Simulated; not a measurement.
# Ru (P6_3/mmc, 2 atoms in the cell): phonons up a ladder of methods, part 3 of 3

Which level is worth its cost for the vibrations of Ru (P6_3/mmc, 2 atoms in the cell)?

DFT PBEsol, scalar-relativistic, plane waves, PAW (the session's first sound run).

So far, highest optical mode at the zone centre (no LO-TO term) (cm⁻¹): step 4 (phonons at this level, cutoff 420 eV, level PBEsol, PAW) 271; step 6 (LDA, PAW, cell volume -1.8 %) 278; step 8 (PBE, PAW, cell volume +3.4 %) 256; step 10 (PBE+D3(BJ), PAW, cell volume +0.9 %) 273.

## Step 11: Relaxation at the next level, cutoff 500 eV, level r2SCAN, PAW

The meta-GGA r2SCAN uses the kinetic energy density and often gives cells nearer experiment than a GGA. The cell is relaxed at this level first, starting from the base cell; the level goes from PBEsol, PAW to r2SCAN, PAW, with a cutoff of 500 eV.

This step: DFT r2SCAN, scalar-relativistic, plane waves, PAW.

Input file input.yaml:

```yaml
crystal:
  lattice:
    - [2.690424026, 0.0, 0.0]
    - [-1.345212013, 2.3299755534, 0.0]
    - [0.0, 0.0, 4.2489440087]
  atoms:
    - { symbol: Ru, position: [0.3333333333, 0.6666666667, 0.25] }
    - { symbol: Ru, position: [0.6666666667, 0.3333333333, 0.75] }
kpoints:
  mp_grid: { grid: [18, 18, 12] }
hamiltonian:
  xc: r2scan
scf:
  occupations: { method: methfessel_paxton, width: 0.2 }
output:
  forces: true
  stress: true
  eigenvalues: true
relax:
  adjacent_minimum: "off"
  f_tol: 0.001
  max_steps: 60
  cell: { stress_tol: 0.01 }
```

Started as:

```console
dft run input.yaml --threads 4 --pin off --max-ram 16384MiB --backend cpu --events-out ev --progress --plain --runs-dir out
```

Numbers of over 12 decimals in the logs are rounded to 6 here.

Log:

```text
[...]
Crystal: 2 atoms, lattice volume = 26.635 Å³
Basis set: ecut = 500 eV, 687 PW (Γ), exchange–correlation on 80×80×128 points (64 copies of the dense FFT grid, shifted against one another)
Bands: 20, of which v1, the nominal top of the filled ones, is band 16 counted from 1 (15 counted from 0)
Symmetry: 24 space group operations
[...]
k-points: 259 of 3888
[...]
k-point 258: bands = [... 12 lower, 20.7079, 20.7079, 22.3257, 22.3257, 24.8650, 24.8650, 32.4503, 32.4503]
--- Relaxed structure (4 steps of the walk, 3 accepted, 1 SCFs on fresh bases) ---
[...]
cell:  # Å, volume = 26.9777 Å³
    - [2.703161, 0.0, 0.0]
    - [-1.351580, 2.341006, 0.0]
    - [0.0, 0.0, 4.263144]
  atoms:
    - { symbol: Ru, position: [0.333333, 0.666667, 0.250000] }
    - { symbol: Ru, position: [0.666667, 0.333333, 0.75] }
[key lines of the parts left out:]
SCF converged after 7 iterations
Free energy (F): -11781.411463 eV
Fermi energy:    23.582218 eV
P = ⅓ Tr σ = 0.0061 GPa (0.061 kbar)
```

It took 22 s on 4 threads of Arm Neoverse V1, shared host; peak memory 0.5 GiB; 84 s of CPU time.

Relaxation path:

| step | energy less that of the first step (eV) | largest force component (eV/Å) | pressure (GPa) | volume (Å³) |
| --- | --- | --- | --- | --- |
| 1 | 0.0000 | 0.0000 | 4.45 | 26.64 |
| 2 | 0.0008 | 0.0000 | -4.37 | 27.34 |
| 3 | -0.0045 | 0.0000 | -0.11 | 26.99 |
| 4 | -0.0045 | 0.0000 | 0.00 | 26.98 |
| 5* | -0.0047 | 0.0000 | 0.01 | 26.98 |

Relaxation steps marked * repeat the geometry before them on a plane-wave basis chosen anew for their cell, so energy and pressure can jump there. Relaxation step 2 was tried and not accepted.

Forces are held to the 24 operations that the run works with; a distortion that breaks them can't arise in this run.

| conventional cell, symmetrised | before | after | change |
| --- | --- | --- | --- |
| a (Å) | 2.690 | 2.703 | +0.5 % |
| b (Å) | 2.690 | 2.703 | +0.5 % |
| c (Å) | 4.249 | 4.263 | +0.3 % |
| volume (Å³/atom) | 13.32 | 13.49 | +1.3 % |

Final coordinates:

```
Ru
1.0
     2.70316    0.00000    0.00000
    -1.35158    2.34101    0.00000
     0.00000    0.00000    4.26314
Ru
2
Direct
  0.33333 0.66667 0.25000
  0.66667 0.33333 0.75000
```

The volume is 13.49 Å³/atom, +1.3 % against the base level.

## Step 12: Phonons at this level, cutoff 500 eV, level r2SCAN, PAW

Phonons at this level's own cell.

input.yaml, the sections that differ from step 11:

```yaml
crystal:
  lattice:
    - [2.7031609551, 0.0, 0.0]
    - [-1.3515804775, 2.3410060576, 0.0]
    - [0.0, 0.0, 4.2631441766]
  atoms:
    - { symbol: Ru, position: [0.3333333333, 0.6666666667, 0.25] }
    - { symbol: Ru, position: [0.6666666667, 0.3333333333, 0.75] }
output:
  eigenvalues: true
phonons:
  method: dfpt
# kpoints, hamiltonian, scf: as in step 11
# relax: removed
```

Log:

```text
[...]
Crystal: 2 atoms, lattice volume = 26.978 Å³
Basis set: ecut = 500 eV, 687 PW (Γ), exchange–correlation on 100×100×160 points (125 copies of the dense FFT grid, shifted against one another)
Bands: 20, of which v1, the nominal top of the filled ones, is band 16 counted from 1 (15 counted from 0)
Symmetry: 24 space group operations
k-points: 1037 of 3888 (irreducible under 2 space group operations, time reversal used)
[...]
k-point 2: bands = [... 12 lower, 20.9098, 21.3809, 21.3809, 22.5015, 22.5015, 23.9767, 24.8303, 24.8303, ... 4 higher]
  k-point 1036: bands = [... 12 lower, 20.4734, 21.2544, 21.8832, 23.7499, 25.0501, 25.2227, 27.6227, 33.0713, ... 4 higher]
[...]
ASR residual: 2.549e-4 → 0.000e0 eV/Å²; symmetrization residual: 4.126e-7 eV/Å²
  ASR residual per site (eV/Å²): 2.55e-4 2.55e-4
  Γ frequencies (cm⁻¹): 0.00 0.00 0.00 204.38 204.38 264.17
[...]
[key lines of the parts left out:]
SCF converged after 9 iterations
Free energy (F): -11781.411463 eV
Fermi energy:    23.582217 eV
```

Elapsed: 2.5 min, on 4 threads; peak memory 2.1 GiB.

The highest optical mode at the zone centre (no LO-TO term) is 264.2 cm⁻¹, -6.5 cm⁻¹ against the base run, at a volume +1.3 % from the base. Acoustic zeros apart, the lowest mode solved is real, 204 cm⁻¹.

## Step 13: Comparing the runs

Times are for 4 threads of Arm Neoverse V1, shared host. The runs compared:

| no. | level | highest optical mode at the zone centre (no LO-TO term) (cm⁻¹) | volume per atom (Å³) | lowest optical zone-centre mode (cm⁻¹) | time | memory (GiB) |
| --- | --- | --- | --- | --- | --- | --- |
| 1 | PBEsol, PAW | 270.6 | 13.32 | 207.4 | 26 s | 1.2 |
| 2 | LDA, PAW | 277.5 | 13.08 | 211.5 | 26 s | 1.2 |
| 3 | PBE, PAW | 256.2 | 13.76 | 197.6 | 27 s | 1.3 |
| 4 | PBE+D3(BJ), PAW | 272.9 | 13.44 | 204.7 | 27 s | 1.2 |
| 5 | r2SCAN, PAW | 264.2 | 13.49 | 204.4 | 2.5 min | 2.1 |

## Step 14: The ladder

All rungs together, with their cost.

Cost is the CPU time of the rung's last relaxation and its phonon run. Ladder, by row:

| level | volume (Å³/atom) | gap on mesh (eV) | highest optical mode at Γ (cm⁻¹) | lowest solved mode, acoustic zeros apart (cm⁻¹) | highest frequency (cm⁻¹) | zero-point energy (eV/cell) | mean ε∞ | core-minutes |
| --- | --- | --- | --- | --- | --- | --- | --- | --- |
| PBEsol, PAW | 13.32 | 0 | 270.6 | 207.4 | – | – | – | 2.1 |
| LDA, PAW | 13.08 | 0 | 277.5 | 211.5 | – | – | – | 2.2 |
| PBE, PAW | 13.76 | 0 | 256.2 | 197.6 | – | – | – | 2.5 |
| PBE+D3(BJ), PAW | 13.44 | 0 | 272.9 | 204.7 | – | – | – | 2.2 |
| r2SCAN, PAW | 13.49 | 0 | 264.2 | 204.4 | – | – | – | 11.1 |

## Step 15: Summary of results

| Quantity | Value |
| --- | --- |
| highest optical mode at the zone centre (no LO-TO term), PBEsol, PAW | 271 cm⁻¹ |
| highest optical mode at the zone centre (no LO-TO term), LDA, PAW | 278 cm⁻¹ |
| highest optical mode at the zone centre (no LO-TO term), PBE, PAW | 256 cm⁻¹ |
| highest optical mode at the zone centre (no LO-TO term), PBE+D3(BJ), PAW | 273 cm⁻¹ |
| highest optical mode at the zone centre (no LO-TO term), r2SCAN, PAW | 264 cm⁻¹ |

No cheaper rung comes within 2 % of the dearest one (r2SCAN, PAW, 264 cm⁻¹) in this frequency. Cost alone does not say which rung is right; that takes a measurement or a higher method. Across the rungs the highest optical mode at the zone centre (no LO-TO term) spans 256 cm⁻¹ (PBE, PAW) to 278 cm⁻¹ (LDA, PAW), a spread of 7.9 % of the base value, while the cell spans 13.08 (LDA, PAW) to 13.76 Å³/atom (PBE, PAW). The phonon runs cost from 98 s (PBEsol, PAW) to 9.7 min (r2SCAN, PAW) of CPU time. The lowest optical mode at Γ spans 198 cm⁻¹ (PBE, PAW) to 212 cm⁻¹ (LDA, PAW). With no gap, or one that is small against the smearing, the frequencies hang on the k mesh and the smearing, most of all near Kohn anomalies. In the phonons the program treats the change of the C6 weights of the dispersion term with coordination only in part. These are harmonic frequencies at zero temperature: anharmonic shifts, linewidths and thermal expansion are left out.

[Logs are printed without paths, hosts, clocks, repeated set-up lines and the standing remarks that a program may print on its own settings, such as how far it seeks lower states.]

[Hosts, paths, dates, database ids (printed as entryN), source tags and the programs' standing remarks are cut or masked in the printed files.]
